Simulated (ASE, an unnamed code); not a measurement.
# Settings and their price: CsCl-type LaMg, displaced supercell (54 atoms)

The cell holds 54 atoms: 27 La and 27 Mg. Its edges and angles: a = 11.895 Å, b = 11.895 Å, c = 11.895 Å, α = 90.0°, β = 90.0°, γ = 90.0°. It derives from LaMg (CsCl-type), repeated 3×3×3. CsCl-type LaMg (a = 3.965 Å), 3 x 3 x 3 conventional cells; every coordinate displaced by a Gaussian of 0.02 Å.

Geometry: as in the input.

Reference run: Kohn-Sham DFT, PBE, PAW (set soft_2), plane waves (unnamed code), cutoff 420 eV, k-mesh 2×2×2, cold smearing of 0.15 eV.

* r.m.s. force component: 0.06676 eV/Å
* pressure: 0.3174 GPa
* spacing of highest filled and lowest empty level: 0.0194 eV
* SCF cycles: 8
* time: 3.4 min on 8 threads of Arm Neoverse V2, shared host

Variants, in no order:
A. k-mesh 3×3×3
B. cutoff 250 eV
C. Γ point alone
D. support functions low
E. functional RPBE

**Question.** Rank the variants by how far their forces lie from the reference's, least first.

D, B, E, A, C.

```csv
variant,"Δ force, r.m.s. (meV/Å)",share of r.m.s. force (%)
D. support functions low,0.189,0.284
B. cutoff 250 eV,1.01,1.51
E. functional RPBE,3.09,4.63
A. k-mesh 3×3×3,7.63,11.4
C. Γ point alone,27.6,41.3
```

The electron count is odd and the run has no spin polarisation.

[Logs are printed without paths, hosts, clocks, repeated set-up lines and the standing remarks that a program may print on its own settings, such as how far it seeks lower states.]

[Hosts, paths, dates, database ids (printed as entryN), source tags and the programs' standing remarks are cut or masked in the printed files.]
